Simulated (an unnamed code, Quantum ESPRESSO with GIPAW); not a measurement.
# 1H and 35Cl NMR of BaHCl, calculated, part 2 of 2

The task is to compute the NMR parameters of BaHCl site by site.

Quantum ESPRESSO with GIPAW; PBE.

So far. Step 3 (Shieldings): An axis of order three or more runs through Ba, Cl and H, so two principal values coincide and the skew is ±1. In this run the largest span is that of Cl (site symmetry 4mm), with principal values 709.5, 806.3 and 806.3 ppm.

## Step 4: Field gradients

Level of this step: DFT, PBE, plane-wave PAW, default files, scalar-relativistic, field gradients (unnamed code).

35Cl and 137Ba have a quadrupole moment, which couples to the field gradient and broadens the lines. The gradient is a property of the ground-state density and needs no response; it is taken from a second code that counts the whole PAW charge. C_Q = eQV_zz/h, with Q = -0.08112 barn for 35Cl, 0.236 barn for 137Ba.

This step: DFT, PBE, plane-wave PAW, default files (PAW set soft_2), scalar-relativistic, field gradients (unnamed code), on the same atoms.

File input.yaml:

```yaml
crystal:
  lattice:
    - [4.408, 0.0, 0.0]
    - [0.0, 4.408, 0.0]
    - [0.0, 0.0, 7.202]
  atoms:
    - { symbol: Ba, position: [0.5, 0.0, 0.785] }
    - { symbol: Ba, position: [0.0, 0.5, 0.215] }
    - { symbol: Cl, position: [0.5, 0.0, 0.35] }
    - { symbol: Cl, position: [0.0, 0.5, 0.65] }
    - { symbol: H, position: [0.5, 0.5, 0.0] }
    - { symbol: H, position: [0.0, 0.0, 0.0] }
kpoints:
  mp_grid: { grid: [4, 4, 3] }
scf:
  occupations: { method: fixed }
hamiltonian:
  xc: pbe
output:
  forces: false
  stress: false
  efg:
    quadrupole_moments_barn: { Ba: 0.236, Cl: -0.08112, H: 0.00285783 }
  write_density: true
  write_potential: true
  elf: true
  volumetric_format: npy
```

On the command line:

```bash
dft run input.yaml --threads 2 --pin off --max-ram 4096MiB --backend cpu --events-out ev --progress --plain --runs-dir out
```

What it wrote:

```text
[... set-up, SCF cycles and energies left out ...]
--- PAW observables at the nuclei: V_zz in 10²¹ V/m², potentials from the cell's mean, atoms counted from 1 ---
  atom   1  Ba V_zz =    -1.731386   η = 0.0000   by run symmetry: allowed   C_q = -9.8801 MHz
  atom   2  Ba V_zz =    -1.731386   η = 0.0000   by run symmetry: allowed   C_q = -9.8801 MHz
  atom   3  Cl V_zz =    -1.258862   η = 0.0000   by run symmetry: allowed   C_q = +2.4692 MHz
  atom   4  Cl V_zz =    -1.258862   η = 0.0000   by run symmetry: allowed   C_q = +2.4692 MHz
  atom   5  H  V_zz =    +0.011728   η = 0.0000   by run symmetry: allowed   C_q = +0.0008 MHz
  atom   6  H  V_zz =    +0.011728   η = 0.0000   by run symmetry: allowed   C_q = +0.0008 MHz
--- Band table (eV; the first three rows and the last of 12) ---
  k-point 0: bands = ["-20.7276", "-20.6820", "-9.2398", "-8.8945", "-6.0268", "-5.8965", "-5.8965", "-5.8008", "-5.7650", "-5.7650", "2.2697", "2.6384", "2.6384", "2.9910", "3.1955", "3.1955", "4.2057", "4.7760", "8.9275", "9.5067", "9.9415", "10.0582", "10.0582", "10.6064"]
  k-point 1: bands = ["-20.7213", "-20.6884", "-9.2577", "-8.8948", "-6.0904", "-5.8748", "-5.8748", "-5.7874", "-5.7874", "-5.6621", "2.1607", "2.4188", "2.6246", "2.6246", "3.2094", "3.2094", "4.7993", "4.8849", "8.4467", "9.4148", "10.2543", "10.2543", "10.8144", "10.9832"]
  k-point 2: bands = ["-20.7106", "-20.6783", "-9.2338", "-9.0030", "-6.1658", "-5.9580", "-5.8489", "-5.7719", "-5.7549", "-5.6383", "2.2494", "2.4599", "2.5732", "2.5751", "2.9307", "3.1451", "4.6168", "4.8275", "9.3798", "9.6486", "9.7591", "9.7900", "10.6081", "11.3262"]
  k-point 11: bands = ["-20.6657", "-20.6657", "-9.0206", "-9.0206", "-6.2460", "-6.2460", "-6.0510", "-6.0510", "-5.8280", "-5.8280", "2.1812", "2.1812", "2.5742", "2.5742", "3.1302", "3.1302", "4.7779", "4.7779", "10.0643", "10.0643", "11.1868", "11.1868", "12.3559", "12.3559"]

[the lines on potentials at the nuclei are left out]
```

The job ended after 5.8 s (2 threads of Arm Neoverse N1, shared host; peak memory 0.44 GiB).

gipaw.x (job efg) gives them too; on PAW files it lacks the augmentation charge of neighbouring atoms. V_zz in 10²¹ V/m²:

| site | unnamed code | gipaw.x | η_Q, first | η_Q, second |
| --- | --- | --- | --- | --- |
| Ba | -1.731 | -1.729 | 0.00 | 0.00 |
| Cl | -1.259 | -1.260 | 0.00 | 0.00 |
| H | 0.012 | -0.020 | 0.00 | 0.00 |

Gradients over 0.05 agree within 1 %.

Among nuclei of half-integer spin the second-order effect is largest for 137Ba on Ba (spin 3/2, C_Q -9.88 MHz): at 9.4 T it moves the centre of gravity of the MAS line by -1217 ppm from δ_iso, and by a quarter of that at twice the field, by δ_Q = −(3/40)(C_Q/ν0)²(1 + η²/3)[I(I+1) − 3/4]/[I²(2I−1)²] × 10⁶ ppm with ν0 = 44.8 MHz. A line so broad is out of reach of MAS and is recorded static.

## Step 5: Sites, surroundings and shifts

Covalently bonded atoms count as neighbours within 1.18 times the sum of their radii. Otherwise a cation's neighbours lie within 1.2 times its shortest bond (1.3 for large cations, each anion's radius taken off where they differ), and an anion's are the cations that count it.

| site | atom no. | atoms in cell | surroundings | bonds (Å) | σ_iso (ppm) | C_Q (MHz) | η_Q |
| --- | --- | --- | --- | --- | --- | --- | --- |
| Ba | 1 | 2 | BaCl5H4 | 2.69 to 3.27 | 4782 | -9.88 | 0.00 |
| Cl | 3 | 2 | bound to Ba5 | 3.13 to 3.27 | 774.0 | 2.47 | 0.00 |
| H | 5 | 2 | bound to Ba4 | 2.694 | 17.18 | 0.001 | 0.00 |

Simulated spectrum: 35Cl static powder, 9.4 T (39.3 MHz), central transition to second order, lines broadened by 9.3 ppm; the axis counts ppm from the isotropic position of Cl, as −Δσ; rigid lattice, with dipolar and J couplings and satellite transitions left out.

(offset (ppm), intensity): (209, 0.00), (191, 0.00), (173, 0.01), (155, 0.42), (150, 0.71), (139, 0.41), (121, 0.27), (103, 0.22), (87, 0.19), (69, 0.18), (51, 0.20), (35, 0.19), (17, 0.19), (-1, 0.18), (-19, 0.18), (-35, 0.18), (-53, 0.18), (-71, 0.18), (-87, 0.18), (-105, 0.18), (-123, 0.19), (-139, 0.19), (-157, 0.20), (-175, 0.21), (-193, 0.22), (-209, 0.23), (-227, 0.25), (-245, 0.28), (-261, 0.32), (-279, 0.39), (-297, 0.61), (-306, 1.00), (-313, 0.43), (-331, 0.01), (-349, 0.00), (-365, 0.00)

Most prominent maxima (ppm: height): 150: 0.71, -306: 1.00.

## Step 6: Other settings and structures

Each row names what was changed: another mesh tests the sampling of the zone; another file of one element tests how much hangs on the way the file is built; another cutoff tests the basis.

Changes of σ_iso (ppm) against the run above (PBE, cutoffs 55 and 330 Ry, mesh 4×4×3). A run is marked as doubtful where the f-sum miss passes 0.015 electrons, or that much for each three atoms in larger cells (with Tl, Pb, Hg, Bi or Sn a third of that, or a mesh spacing over 0.26 Å⁻¹), or where the susceptibility is unphysically large.

| run | f-sum miss | Ba | Cl | H |
| --- | --- | --- | --- | --- |
| mesh 2×2×2 (marked) | 0.15 | -154.9 | +22.1 | +0.60 |
| file Cl.pbe-nl-kjpaw | 0.012 | -0.0 | +0.3 | +0.03 |
| cutoffs 35 and 230 Ry (coarse on purpose) | 0.010 | +0.8 | -0.3 | -0.19 |

The largest move is -154.9 ppm, on Ba, from mesh 2×2×2.

## Step 7: Results

| Quantity | Value |
| --- | --- |
| 1H shielding without shape term | 17.18 ppm |
| 35Cl shielding without shape term | 774.0 ppm |
| 35Cl size of C_Q | 2.47 MHz |
| 137Ba shielding without shape term | 4782 ppm |
| 137Ba size of C_Q | 9.88 MHz |

What this shows: 1H has one site (bound to Ba4), with isotropic shielding 17.18 ppm (shape term left out). A shift needs a reference, δ = σ_ref − σ, fixed on measured compounds; for 1H of this kind at this level too few were at hand, or they scattered too widely about a line, so none is given. A finer mesh and a higher cutoff were not carried through on these files. The cheaper run with cutoffs 35 and 230 Ry is off by 0.19 ppm on H, and by 0.84 ppm at most. Spin-orbit coupling is missing, which matters for Ba; it can also move field gradients at such atoms, by some per cent and up to a factor of two. The scalar-relativistic files are used with non-relativistic response operators, which weighs most on the heavy atoms' own shieldings. Hydrogen's values are less sure: spans of ¹H carry errors of some ppm on PAW files, the bulk susceptibility matters on its narrow scale, and it is treated as a fixed classical nucleus at 0 K. This build of gipaw.x prints that it is not audited and that its numbers are no references by themselves. It also reports spline_ps as false although the input sets it; why was not traced. Without spin-orbit coupling, gradients at and beside the heavy atoms are unsure.

[Banner, clock, file and message-heading lines were taken out of the pw.x and gipaw.x logs.]

[Logs are printed without paths, hosts, clocks, repeated set-up lines and the standing remarks that a program may print on its own settings, such as how far it seeks lower states.]

[Hosts, paths, dates, database ids (printed as entryN), source tags and the programs' standing remarks are cut or masked in the printed files.]

[Where no reference line passes its bar on scatter, no shift is given, so a measured shift of this compound may stand uncompared.]

[This study's Quantum ESPRESSO runs used a patched development version (8.0dev).]
